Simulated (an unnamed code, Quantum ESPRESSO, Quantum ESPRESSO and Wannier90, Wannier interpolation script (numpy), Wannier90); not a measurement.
**ZrRh: intrinsic spin Hall effect**

Aim: the intrinsic spin Hall conductivity of ZrRh and its change with filling.

Calculated with Quantum ESPRESSO and Wannier90; PBEsol, plane waves, spinors with spin–orbit coupling; Wannier interpolation.

Report form: the programs' logs are mostly left out.

## (1) Starting point

The structure is tetragonal, space group P4/mmm (No. 123). Conventional cell: a = 3.246 Å, b = 3.246 Å, c = 3.351 Å, α = 90.00°, β = 90.00°, γ = 90.00°. Nearest to Zr lie 8 Rh at 2.84 Å. Nearest to Rh lie 8 Zr at 2.84 Å. Farther neighbours are not listed.

The cell is taken from the Materials Project. The cell comes from a database of computed structures and need not be a phase that has been made.

## (2) Self-consistent run

Without spin–orbit coupling the spin Hall conductivity of a non-magnetic crystal vanishes, so the run uses two-component states. It also sets the energy scale for the windows of the Wannier step.

Input file scf.in:

```
&control
  calculation = 'scf', prefix = 'w', outdir = './tmp', pseudo_dir = './pseudo'
/
&system
  ibrav = 0, nat = 2, ntyp = 2
  ecutwfc = 75
  occupations = 'smearing', smearing = 'fd', degauss = 0.003675
  nbnd = 55
  noncolin = .true., lspinorb = .true.
/
&electrons
  conv_thr = 1e-09, mixing_beta = 0.4, mixing_mode = 'plain', electron_maxstep = 100
/
CELL_PARAMETERS angstrom
 3.24624209 0.00000000 0.00000000
 0.00000000 3.24624209 0.00000000
 0.00000000 0.00000000 3.35126368
ATOMIC_SPECIES
 Zr 1.0 Zr.upf
 Rh 1.0 Rh.upf
ATOMIC_POSITIONS crystal
 Zr 0.00000000 0.00000000 0.50000000
 Rh 0.50000000 0.50000000 0.00000000
K_POINTS automatic
 7 7 6 0 0 0
```

Started as:

```
$ OMP_NUM_THREADS=1 mpirun -n 2 pw.x -nk 2 -in scf.in > scf.out
```

Wall time 79 s (2 MPI ranks of Arm Neoverse V1, shared host).

Numbers from this step:

```yaml
fermi_energy: 18.43 eV
```

The run, held to time reversal, converged; its Fermi energy lies at 18.43 eV on this program's zero.

## (3) States along a path

A path that lies mostly off the mesh serves as the test of the interpolation.

Input file bands.in:

```
&control
  calculation = 'bands', prefix = 'w', outdir = './tmp', pseudo_dir = './pseudo', verbosity = 'low'
/
&system
  ibrav = 0, nat = 2, ntyp = 2
  ecutwfc = 75
  occupations = 'smearing', smearing = 'fd', degauss = 0.003675
  nbnd = 55
  noncolin = .true., lspinorb = .true.
/
&electrons
  conv_thr = 1e-09, mixing_beta = 0.4, mixing_mode = 'plain', electron_maxstep = 100, diago_full_acc = .true.
/
CELL_PARAMETERS angstrom
 3.24624209 0.00000000 0.00000000
 0.00000000 3.24624209 0.00000000
 0.00000000 0.00000000 3.35126368
ATOMIC_SPECIES
 Zr 1.0 Zr.upf
 Rh 1.0 Rh.upf
ATOMIC_POSITIONS crystal
 Zr 0.00000000 0.00000000 0.50000000
 Rh 0.50000000 0.50000000 0.00000000
K_POINTS crystal_b
6
 0.00000000 0.00000000 0.00000000 10
 0.00000000 0.50000000 0.00000000 10
 0.50000000 0.50000000 0.00000000 10
 0.00000000 0.00000000 0.00000000 10
 0.00000000 0.00000000 0.50000000 10
 0.00000000 0.50000000 0.50000000 10
```

Started as:

```
$ OMP_NUM_THREADS=1 mpirun -n 2 pw.x -nk 2 -in bands.in > bands.out
```

The job ended after 80 s (2 MPI ranks; 2.7 min of CPU time).

## (4) Non-self-consistent run

This interface needs every point of a uniform mesh, without symmetry, and many empty states for the outer window.

Input file nscf.in:

```
&control
  calculation = 'nscf', prefix = 'w', outdir = './tmp', pseudo_dir = './pseudo', verbosity = 'low'
/
&system
  ibrav = 0, nat = 2, ntyp = 2
  ecutwfc = 75
  occupations = 'smearing', smearing = 'fd', degauss = 0.003675
  nbnd = 90
  noncolin = .true., lspinorb = .true.
  nosym = .true., noinv = .true.
/
&electrons
  conv_thr = 1e-09, mixing_beta = 0.4, mixing_mode = 'plain', electron_maxstep = 100, diago_full_acc = .true.
/
CELL_PARAMETERS angstrom
 3.24624209 0.00000000 0.00000000
 0.00000000 3.24624209 0.00000000
 0.00000000 0.00000000 3.35126368
ATOMIC_SPECIES
 Zr 1.0 Zr.upf
 Rh 1.0 Rh.upf
ATOMIC_POSITIONS crystal
 Zr 0.00000000 0.00000000 0.50000000
 Rh 0.50000000 0.50000000 0.00000000
K_POINTS crystal
64
 0.0000000000 0.0000000000 0.0000000000 0.01562500
 0.0000000000 0.0000000000 0.2500000000 0.01562500
 0.0000000000 0.0000000000 0.5000000000 0.01562500
 ... (the rest of the uniform mesh)
```

Started as:

```
$ OMP_NUM_THREADS=1 mpirun -n 2 pw.x -nk 2 -in nscf.in > nscf.out
```

Wall time 3.5 min (2 MPI ranks); 6.9 min of CPU time.

## (5) The interface to Wannier90

Overlaps between neighbouring points give spreads and the position operator; the spin matrices serve the spin current.

Input file pw2wan.in:

```
&inputpp
  outdir = './tmp', prefix = 'w', seedname = 'w'
  write_mmn = .true., write_amn = .true., write_spn = .true., spn_formatted = .true.
/
```

Started as:

```
$ OMP_NUM_THREADS=1 mpirun -n 2 pw2wannier90.x -in pw2wan.in > pw2wannier90.out
```

Wall time 47 s (2 MPI ranks).

## (6) Wannier90

The subspace is chosen for smoothness across the zone with the frozen states kept; with no localisation steps the functions are the projections of the trial orbitals on that subspace.

Input file w.win:

```
num_wann = 36
num_bands = 74
exclude_bands = 1-16
dis_win_max = 56.23
dis_froz_max = 21.43
dis_num_iter = 100
dis_conv_tol = 1e-7
dis_mix_ratio = 0.8
num_iter = 0
conv_tol = 1e-6
conv_window = 4
num_print_cycles = 50
guiding_centres = true
spinors = true
spn_formatted = true
write_u_matrices = true
begin projections
f=0.000000,0.000000,0.500000:s;p;d
f=0.500000,0.500000,0.000000:s;p;d
end projections
begin unit_cell_cart
ang
 3.24624209 0.00000000 0.00000000
 0.00000000 3.24624209 0.00000000
 0.00000000 0.00000000 3.35126368
end unit_cell_cart
begin atoms_frac
Zr 0.00000000 0.00000000 0.50000000
Rh 0.50000000 0.50000000 0.00000000
end atoms_frac
mp_grid = 4 4 4
begin kpoints
 0.0000000000 0.0000000000 0.0000000000
 0.0000000000 0.0000000000 0.2500000000
 0.0000000000 0.0000000000 0.5000000000
 ... (the rest of the uniform mesh)
end kpoints
```

Started as:

```
$ OMP_NUM_THREADS=1 mpirun -n 2 wannier90.x w > wannier90.out
```

Wannier90's subspace iteration was stopped at its cap, which is common practice; the check of the interpolation is the first test of the model.

Read from the output:

```
gauge-invariant spread : 33.04 Å²
diagonal spread        : 2.18e-4 Å²
off-diagonal spread    : 22.83 Å²
total spread           : 55.87 Å²
```

## (7) Check of the interpolation

Before any sum the model is held against the path.

Input file w.win:

```
(the same file with)
geninterp = true
```

Started as:

```
$ OMP_NUM_THREADS=1 postw90.x w > geninterp.out
```

Wannier model against the run's bands. Electronic bands along the path, in eV, zero at the Fermi level; # counts the bands kept:

```tsv
point	#11	#12	#13	#14	#15	#16	#17	#18
Γ	-2.22	-2.22	0.86	0.86	1.19	1.19	4.17	4.17
halfway	-2.16	-2.16	0.08	0.08	1.26	1.26	1.81	1.81
X	-1.88	-1.88	-1.23	-1.23	0.26	0.26	0.48	0.48
halfway	-1.14	-1.14	-0.32	-0.32	0.55	0.55	1.89	1.89
M	-0.15	-0.15	1.22	1.22	1.23	1.23	1.97	1.97
halfway	-2.29	-2.29	0.78	0.78	0.81	0.81	1.20	1.20
Γ	-2.22	-2.22	0.86	0.86	1.19	1.19	4.17	4.17
halfway	-2.04	-2.04	-0.12	-0.12	1.17	1.17	2.10	2.10
Z	-1.79	-1.79	-1.36	-1.36	-0.14	-0.14	0.87	0.87
halfway	-1.26	-1.26	-0.69	-0.69	0.32	0.32	1.78	1.78
R	-0.41	-0.41	0.97	0.97	1.07	1.07	1.53	1.53
```

The same for DFT:

```tsv
point	#11	#12	#13	#14	#15	#16	#17	#18
Γ	-2.22	-2.22	0.86	0.86	1.19	1.19	4.10	4.10
X	-1.88	-1.88	-1.23	-1.23	0.26	0.26	0.48	0.48
M	-0.15	-0.15	1.22	1.22	1.23	1.23	1.97	1.97
Γ	-2.22	-2.22	0.86	0.86	1.19	1.19	4.10	4.10
Z	-1.79	-1.79	-1.36	-1.36	-0.14	-0.14	0.87	0.87
R	-0.41	-0.41	0.97	0.97	1.07	1.07	1.53	1.53
```

Numbers from this step:

* miss along the path near the Fermi energy, r.m.s.: 0.02 eV
* miss along the path near the Fermi energy, largest: 0.1059 eV

## (8) Berry-phase sums

The spin Berry curvature peaks sharply where spin–orbit coupling splits states near the Fermi energy, so the sum is repeated on finer meshes, and a temperature smooths the occupation step.

A script takes Wannier90's subspace and gauge as they are, with no iterations of its own, and reads the exact spin matrices. Pairs of states closer than 0.02 eV are damped in the spin and orbital sums (the key broadening serves the optics alone). Meshes are rounded to multiples of the Wannier mesh, and the results are averaged over the point group, which imposes its zeros and equalities. The key l_leaves_out drops the listed p shells from the orbital operator. 

Input file berry.in:

```
seed = w
model = wannier90
reduce_mesh = true
fermi_energy = 18.43373
temperature = 100
threads = 2
electrons = 13
meshes = 20 20 20  44 44 44  64 64 64
outer_window = 11.18 56.23
frozen_window = 11.18 21.43
l_leaves_out = 2 5  # p shells of the metals
broadening = 0.05
```

Started as:

```
$ python berry.py berry.in
```

It took 66 s on 2 threads; peak memory 0.35 GiB; 2.2 min of CPU time.

Counting electrons on the dense mesh moves the Fermi energy by -28 meV from the typed one; the mesh and smearing of the self-consistent run and the miss of the model all enter. All sums of the script use the moved value.

The model follows the run's bands within 1.5 eV of the Fermi energy to 20 meV r.m.s. and 106 meV at worst, inside the 50 and 400 meV that were set as limits.

On the meshes from coarse to fine the spin Hall component z:xy at 100 K reads 514, 528 and 526 (hbar/e) S/cm. The last step changes it by under 1 %, so at the Fermi energy the sum has settled for this model.

T = 100 K, mesh [64, 64, 64]. The spin Hall conductivity by shift of the Fermi energy, zero at the neutral filling; values in (hbar/e) S/cm:

```tsv
shift of the Fermi energy (eV)	z:xy	x:yz	y:zx
-1.50	113	138	136
-1.40	107	142	139
-1.30	101	149	146
-1.20	104	167	167
-1.10	153	238	235
-1.00	168	230	213
-0.90	170	254	251
-0.80	158	404	402
-0.65	200	524	527
-0.55	303	356	373
-0.45	749	677	696
-0.35	1284	672	682
-0.25	569	448	436
-0.15	552	382	408
-0.05	602	345	365
0.00	526	316	345
0.05	488	311	296
0.15	394	263	276
0.25	380	219	209
0.35	350	84	45.7
0.45	297	-31.2	-34.7
0.55	236	68.5	62.2
0.65	82.9	187	155
0.80	-351	223	191
0.90	91.1	212	184
1.00	420	267	256
1.10	262	153	151
1.20	524	468	477
1.30	-174	73.6	101
1.40	-282	20.6	41
1.50	-240	-145	-136
```

The orbital current is built from atom-centred L of d and f shells and p of p-block atoms; its size, and at times its sign, hang on that choice and on the model.

T = 100 K, mesh [64, 64, 64]. The orbital Hall conductivity by shift of the Fermi energy, zero at the neutral filling; values in (hbar/e) S/cm:

```tsv
shift of the Fermi energy (eV)	z:xy	x:yz	y:zx
-1.50	1700	2132	1731
-1.35	1918	2486	1963
-1.20	2154	2789	2201
-1.05	2383	3070	2437
-0.95	2548	3158	2493
-0.80	2692	3134	2661
-0.65	2814	2176	2783
-0.50	2896	2049	2780
-0.35	2122	1934	2849
-0.20	2464	1917	1866
-0.05	2290	2122	1951
0.00	2266	2258	2080
0.05	2304	2375	2192
0.20	2656	2755	2547
0.35	2845	3394	3247
0.50	2985	4798	4505
0.65	3618	4875	4551
0.80	5429	4616	4573
0.95	5964	4621	4804
1.05	5504	4558	5330
1.20	5166	4162	5201
1.35	4643	3054	4199
1.50	4174	2501	4548
```

## (9) Spin Hall conductivity by postw90

postw90 gives one component by its own formula, as a check of size and sign.

Input file w.win:

```
(the same file with)
berry = true
berry_task = shc
shc_method = qiao
berry_kmesh = 12 12 12
shc_alpha = 2
shc_beta = 3
shc_gamma = 1
kubo_adpt_smr = false
kubo_smr_fixed_en_width = 0.05
fermi_energy_min = 17.4337
fermi_energy_max = 19.4337
fermi_energy_step = 0.1
```

Started as:

```
$ OMP_NUM_THREADS=1 mpirun -n 2 postw90.x w > shc.out
```

T = 0 K, mesh [12, 12, 12]. The spin Hall conductivity, x:yz by shift of the Fermi energy, zero at the Fermi energy typed for the model:

```tsv
shift of the Fermi energy (eV)	spin Hall conductivity, x:yz ((hbar/e) S/cm)
-1.000	719
-0.900	534
-0.800	986
-0.700	435
-0.600	399
-0.500	450
-0.400	1023
-0.300	528
-0.200	876
-0.100	389
0.000	665
0.100	258
0.200	248
0.300	262
0.400	206
0.500	111
0.600	328
0.700	156
0.800	225
0.900	245
1.000	105
```

The scan is centred on the Fermi energy typed for the model. At zero temperature and on this coarse mesh it is a rough check: at zero shift it gives 665, and the dense sum at 100 K gave 316 for this component, at a Fermi energy moved by -28 meV. The two also damp close pairs of states differently (0.05 and 0.02 eV), which matters where spin–orbit splittings are that small.

## (10) Size in conductance quanta

The volume an atom is 17.66 Å³, and its cube root, d = 2.60 Å, serves as a length scale. One conductance quantum over that length gives (e²/h)/d = 3.874×10⁻⁵ S / 2.60×10⁻⁸ cm = 1490 S/cm. The computed 526 (ħ/e) × S/cm is 0.35 of that. For a sample with a resistivity of 50 μΩ cm (σ = 2×10⁴ S/cm, a value assumed for the example) the spin Hall angle, θ = (2e/ħ) σ_s/σ, would be 2 × 526/20000 = 5.3 %; authors who leave out the factor 2 quote half of that.

## (11) What came out

```yaml
spin_hall_conductivity_z_xy_spin_current_field_at_100_k: 526 (hbar/e) S/cm
orbital_hall_conductivity_z_xy_at_100_k_atom_centred_l_of_d_and_f_shells_and_p_of_p_block_atoms: 2266 (hbar/e) S/cm
wannier_functions: 36, miss along the path 20 meV r.m.s. near the Fermi energy
```

The spin Hall conductivity z:xy is 526 (hbar/e) S/cm, a sizeable value. Along the transition series the intrinsic spin Hall conductivity tends to be negative up to about seven s and d electrons an atom and positive beyond, following the sign of L·S. This crystal has 6.5, near the change of sign. Only the intrinsic part is computed; wherever there are carriers, scattering adds side-jump and skew parts of either sign. The cell comes from a database of computed structures and need not be a phase that has been made.

[Logs and program files are shortened in this print: banners, set-up blocks, solver, clock and traceback lines can be left out without a mark of their own.]

[Logs are printed without paths, hosts, clocks, repeated set-up lines and the standing remarks that a program may print on its own settings, such as how far it seeks lower states.]

[Hosts, paths, dates, database ids (printed as entryN), source tags and the programs' standing remarks are cut or masked in the printed files.]

[Where a cell is said to come from a database of computed structures, the database is the Materials Project.]

[Lattice constants of own cells that a recipe calls measured were typed without a cited source.]

[This study's Quantum ESPRESSO runs used version 7.5.]
